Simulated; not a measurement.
# Si_i (4-fold void) (+4) in a 108-atom cell of SiC (P6_3mc), part 2 of 2

One charge state (+4) of a self-interstitial in SiC (P6_3mc), run in a cell of 108 host atoms with 1 Si put in.

Plane-wave PAW DFT, r2SCAN and PBEsol; relaxation and single points of a defect supercell at fixed charge in a uniform background.

So far: Set-up; Geometry, r2SCAN.

### 3. Single point on the relaxed structure

Level of this step: plane-wave PAW DFT, r2SCAN; single point of a charged defect supercell on the structure relaxed with r2SCAN; PAW set soft_1.

Defect states can disperse in a cell of this size, so the energy is taken again at a 2×2×2 shifted mesh, on the relaxed structure. This run also reports how far each state near the gap is spread.

The sampling is now a 2×2×2 shifted mesh.

qp4.point/input.yaml reads:

```yaml
crystal:
  checkpoint: "../qp4.relax.run"
  host: checkpoint
total_charge: 4
basis:
  ecutwfc: 500
  xc_grid: 2
hamiltonian:
  xc: r2scan
  pseudopotentials: { kind: paw, paw: { folder: soft_1 } }
kpoints:
  mp_grid: { grid: [2, 2, 2], shift: [0.5, 0.5, 0.5] }
scf:
  occupations: { method: fermi_dirac, width: 0.01 }
  max_iter: 60
output:
  forces: true
  eigenvalues: true
  charged_corrections:
    epsilon: [7.09, 7.09, 7.35]
    static_epsilon: [10.43, 10.43, 10.95]
    defect_position: [0.666667, 0.666667, 0.124613]
  eigenstates: { localisation: true }
  populations: true
checkpoint:
  read: "../qp4.relax.run"
  write: "../qp4.point.run"
  compress: false
  write_wavefunctions: false
  write_every: 100000
```

Launch:

```
dft run input.yaml --threads 4 --pin off --max-ram 15073MiB --backend cpu --events-out ev --progress --plain --runs-dir out
```

Numbers of over 12 decimals in the logs are rounded to 6 here.

The log of the run:

```text
[...]
crystal.checkpoint: the structure is that of <dir>, a `relax` run, at its step 6: its result, under r2scan at a charge of 4 e; 109 atoms read, 0 with a starting moment; crystal.structure_sha256 for this input is
[...]
Crystal: 109 atoms, lattice volume = 1116.095 Å³
Basis set: ecut = 500 eV, 28399 PW (Γ), exchange–correlation on 144×144×240 points (8 copies of the dense FFT grid, shifted against one another)
Bands: 325, of which v1, the nominal top of the filled ones, is band 216 counted from 1 (215 counted from 0)
Symmetry: 1 space group operations
[...]
k-points: 4 of 8 (time reversal used)
[...]
SCF iter   6: F=-48804.281808 eV  HF=-48804.281808 eV  |F-HF|=3.13e-8  |Δ(HF+E_count)|=   2.42e-7  Δρ=2.65e-6  dr2=8.82e-8  dr2_τ=9.51e-9  ethr=2.31e-11  ⟨swp⟩=9.5  Hψ=7555  notcnv=0
SCF 1 converged in 6 iterations: F = -48804.281808 eV  dr2 = 8.82e-8
[...]
SCF converged after 6 iterations
Free energy (F): -48804.281808 eV
[...]
Internal energy: -48804.281808 eV  (E = F + TS)
E sigma→0 (E₀):  -48804.281808 eV
Fermi energy:    10.336954 eV
[...]
--- Forces (eV/Å), atoms counted from 1 ---
  atom   1  Si     0.04639961    -0.01831483     0.03589210
  atom   2  Si    -0.03694843     0.02034881    -0.00232838
  [... 49 atoms left out ...]
  atom  52  Si     0.01475195     0.11741333     0.01805453
  [... 5 atoms left out ...]
  atom  58  C      0.00657203     0.03365596    -0.04441364
  [... 1 atom left out ...]
  atom  60  C      0.02742018     0.00267957     0.05104105
  [... 9 atoms left out ...]
  atom  70  C      0.14621266    -0.08658260    -0.11510941
  [... 17 atoms left out ...]
  atom  88  Si    -0.02009592     0.00832449     0.02972653
  [... 7 atoms left out ...]
  atom  96  C     -0.03909615     0.02427633     0.02864321
  [... 3 atoms left out ...]
  atom 100  Si    -0.08997649    -0.08772947     0.01241243
  [... 5 atoms left out ...]
  atom 106  C     -0.02126365    -0.00803881    -0.04887208
  [... 1 atom left out ...]
  atom 108  C      0.01839719    -0.04269169     0.05738312
  atom 109  Si    -0.05185094     0.03800829     0.03372870
  max |Σ_I F_I| component: 3.57e-2 eV/Å
[...]
F Makov-Payne    = n/a  (the rows are of the electrons' constant alone; dft place-levels tells what screens the charge)
[...]
--- Band table (eV) ---
[...]
[... further k-points left out ...]
--- Löwdin populations: 109 sites ---
  site symbol       q [e]
     0     Si      2.9086
     1     Si      2.9024
  [... 49 atoms left out ...]
    51     Si      2.8919
  [... 5 atoms left out ...]
    57      C      4.8967
  [... 1 atom left out ...]
    59      C      4.8958
  [... 9 atoms left out ...]
    69      C      4.8951
  [... 17 atoms left out ...]
    87     Si      2.8934
  [... 7 atoms left out ...]
    95      C      4.8958
  [... 3 atoms left out ...]
    99     Si      2.8917
  [... 5 atoms left out ...]
   105      C      4.8966
  [... 1 atom left out ...]
   107      C      4.8957
   108     Si      2.7918
  spilling = 0.010575 (of n_electrons = 432.000000)
```

The job ended after 3 min (4 threads of Arm Neoverse V2, shared host; peak memory 8 GiB).

The column dr2 measures how far the density is from self-consistency, as an energy; F and HF (Harris–Foulkes) agree once it is small.

Under r2SCAN at a 2×2×2 shifted mesh the largest force component on this structure is 0.17 eV/Å, so it isn't at rest in these settings.

From eigenstates.tsv, first k-point; energies on the run's zero. The participation number counts the atoms that a state is spread over, of 109; bands count from 0.

| spin | band | energy (eV) | occupation | participation | largest share on | share |
| --- | --- | --- | --- | --- | --- | --- |
| both | 210 | 8.953 | 2.00 | 71.4 | C107 | 0.02 |
| both | 211 | 9.106 | 2.00 | 60.2 | C59 | 0.03 |
| both | 212 | 9.207 | 2.00 | 57.8 | C107 | 0.04 |
| both | 213 | 9.245 | 2.00 | 53.0 | C83 | 0.05 |
| both | 214 | 9.282 | 2.00 | 48.9 | C21 | 0.05 |
| both | 215 | 9.491 | 2.00 | 48.9 | C9 | 0.04 |
| both | 216 | 11.088 | 0.00 | 23.4 | Si109 | 0.15 |
| both | 217 | 11.916 | 0.00 | 49.5 | Si52 | 0.05 |
| both | 218 | 12.373 | 0.00 | 49.5 | Si88 | 0.07 |
| both | 219 | 12.798 | 0.00 | 83.5 | Si109 | 0.03 |
| both | 220 | 12.860 | 0.00 | 89.3 | Si109 | 0.03 |

Under r2SCAN at the first k-point of a 2×2×2 shifted mesh, the highest filled state is spread over 49 of 109 atoms, and the lowest empty one, 1.60 eV above it, is spread over 23 of 109 atoms.

Löwdin populations of the atoms near the centre, and their excess over far atoms of the same element, which can also hold differences between inequivalent host sites (the log counts sites from 0):

| atom | distance from the centre (Å) | electrons | excess |
| --- | --- | --- | --- |
| Si109 | 0.08 | 2.792 | -0.122 |
| C60 | 2.10 | 4.896 | -0.063 |
| C108 | 2.10 | 4.896 | -0.063 |
| C96 | 2.10 | 4.896 | -0.063 |
| C58 | 2.11 | 4.897 | -0.062 |
| C106 | 2.12 | 4.897 | -0.062 |
| C70 | 2.12 | 4.895 | -0.064 |
| Si88 | 2.13 | 2.893 | -0.020 |

### 4. Levels and charges at this geometry, PBEsol

PBEsol on the same structure is run to see how far the result rests on the functional, though not on the errors that semilocal functionals share. This run also reports how far each state near the gap is spread.

qp4.pbesol/input.yaml, as its differences from qp4.point/input.yaml of step 3:

```diff
@@ -5,7 +5,7 @@
 basis:
-  ecutwfc: 500
+  ecutwfc: 420
   xc_grid: 2
 hamiltonian:
-  xc: r2scan
-  pseudopotentials: { kind: paw, paw: { folder: soft_1 } }
+  xc: pbesol
+  pseudopotentials: { kind: paw, paw: { folder: soft_1 }, xc_functional: pbe }
 kpoints:
@@ -25,4 +25,3 @@
 checkpoint:
-  read: "../qp4.relax.run"
-  write: "../qp4.point.run"
+  write: "../qp4.pbesol.run"
   compress: false
```

The log of the run:

```text
[...]
Crystal: 109 atoms, lattice volume = 1116.095 Å³
Basis set: ecut = 420 eV, 21747 PW (Γ), exchange–correlation on 128×128×216 points (8 copies of the dense FFT grid, shifted against one another)
Bands: 325, of which v1, the nominal top of the filled ones, is band 216 counted from 1 (215 counted from 0)
Symmetry: 1 space group operations
[...]
k-points: 4 of 8 (time reversal used)
[...]
SCF iter   1: F=—  HF=-47649.304863 eV  |F-HF|=—  |Δ(HF+E_count)|=         —  Δρ=1.38e-1  dr2=2.63e2  ethr=3.10e-3  ⟨swp⟩=6.0  Hψ=6002  notcnv=0  defer=314
[...]
SCF iter   8: F=-47565.832976 eV  HF=-47565.832976 eV  |F-HF|=6.19e-9  |Δ(HF+E_count)|=   2.38e-8  Δρ=1.91e-6  dr2=4.34e-8  ethr=2.31e-11  ⟨swp⟩=19.0  Hψ=10418  notcnv=0
SCF 1 converged in 8 iterations: F = -47565.832976 eV  dr2 = 4.34e-8
[...]
SCF converged after 8 iterations
Free energy (F): -47565.832976 eV
[...]
[... 3 atoms left out ...]
  atom 100  Si    -0.08714250     0.02974793     0.05043956
  [... 5 atoms left out ...]
  atom 106  C     -0.05153000    -0.03039759    -0.05856885
  [... 1 atom left out ...]
  atom 108  C      0.01931797    -0.08855696     0.09483281
  atom 109  Si    -0.05027271     0.03650123     0.04566884
  max |Σ_I F_I| component: 2.59e-5 eV/Å
[...]
--- Band table (eV) ---
[...]
[... further k-points left out ...]
--- Löwdin populations: 109 sites ---
  site symbol       q [e]
     0     Si      2.9753
     1     Si      2.9699
  [... 49 atoms left out ...]
    51     Si      2.9470
  [... 5 atoms left out ...]
    57      C      4.8414
  [... 1 atom left out ...]
    59      C      4.8406
  [... 9 atoms left out ...]
    69      C      4.8398
  [... 17 atoms left out ...]
    87     Si      2.9489
  [... 7 atoms left out ...]
    95      C      4.8406
  [... 3 atoms left out ...]
    99     Si      2.9467
  [... 5 atoms left out ...]
   105      C      4.8413
  [... 1 atom left out ...]
   107      C      4.8404
   108     Si      2.8440
  spilling = 0.009969 (of n_electrons = 432.000000)
[key lines of the parts left out:]
Fermi energy:    10.193634 eV
```

Elapsed: 2 min, on 4 threads; peak memory 6.1 GiB.

Under PBEsol at a 2×2×2 shifted mesh the largest force component on this structure is 0.32 eV/Å, so it isn't at rest in these settings.

Under PBEsol at the first k-point of a 2×2×2 shifted mesh, the highest filled state is spread over 50 of 109 atoms, and the lowest empty one, 1.25 eV above it, is spread over 25 of 109 atoms.

From the caveats of place-levels on the r2SCAN run of this state at a 2×2×2 shifted mesh, each cut to its opening words:

- charge +4: it parts from the run at its places by a charge that spreads by about 2.3 Å along one vector (1.4 Å or more is wide), by its potential at epsilon [7.09, 7.09, [...]

### 5. What came out

- charge: +4
- total moment: none, the run has no spin polarisation
- energy gained in the first finished relaxation of this state as set up: 13.17 eV, from the start as set up
- largest displacement from the places given at the start (r2SCAN): 0.33 Å
- neighbours of Si109 (r2SCAN): C 2.05, C 2.05, C 2.07, Si 2.14, C 2.15, C 2.16, C 2.17, Si 2.17, Si 2.17, Si 2.17 Å
- highest filled state at the first k-point (r2SCAN, 2×2×2 shifted mesh): spread over 49 of 109 atoms
- lowest empty state at the first k-point (r2SCAN, 2×2×2 shifted mesh): 1.60 eV above it, spread over 23 of 109 atoms
- highest filled state at the first k-point (PBEsol, 2×2×2 shifted mesh): spread over 50 of 109 atoms
- lowest empty state at the first k-point (PBEsol, 2×2×2 shifted mesh): 1.25 eV above it, spread over 25 of 109 atoms

At charge +4 the cell relaxes by 13.17 eV from its start (a figure that depends in part on that start) in its first finished relaxation; after the last one (r2SCAN) atoms stand up to 0.33 Å from the places given at the start; at the first k-point (r2SCAN, 2×2×2 shifted mesh) the highest filled state is spread over 49 of 109 atoms and the lowest empty one lies 1.60 eV above it. place-levels (r2SCAN) holds charge +4 at 0 μB, and puts (+4/+3) at -1.98 eV above the valence top, with a gap of 2.37 eV. The energy fell by 13.173 eV from the randomly displaced start; against the sites as typed, Si102 ends farthest off, by 0.33 Å, once the mean shift is taken out. Under r2SCAN at a 2×2×2 shifted mesh the largest force component on this structure is 0.17 eV/Å, so it isn't at rest in these settings. Against a neutral run at the same places, place-levels reads the difference in charge as wide (2.29 Å where it is widest against the cell, wide from 1.39 Å); the carrier so read can be that of either run. Keep in mind (r2SCAN results): r2SCAN makes the gap too small and tends to spread out bound carriers; force components of up to 0.17 eV/Å remain in a run at the final settings.

[Logs are printed without paths, hosts, clocks, repeated set-up lines and the standing remarks that a program may print on its own settings, such as how far it seeks lower states.]

[Hosts, paths, dates, database ids (printed as entryN), source tags and the programs' standing remarks are cut or masked in the printed files.]

[A defect's name tells the site on which it was built; relaxed atoms can leave that site.]

[For some hosts the program warned that the k-mesh of the response run may be too coarse for force constants and the static dielectric constant; such warnings are not shown here.]
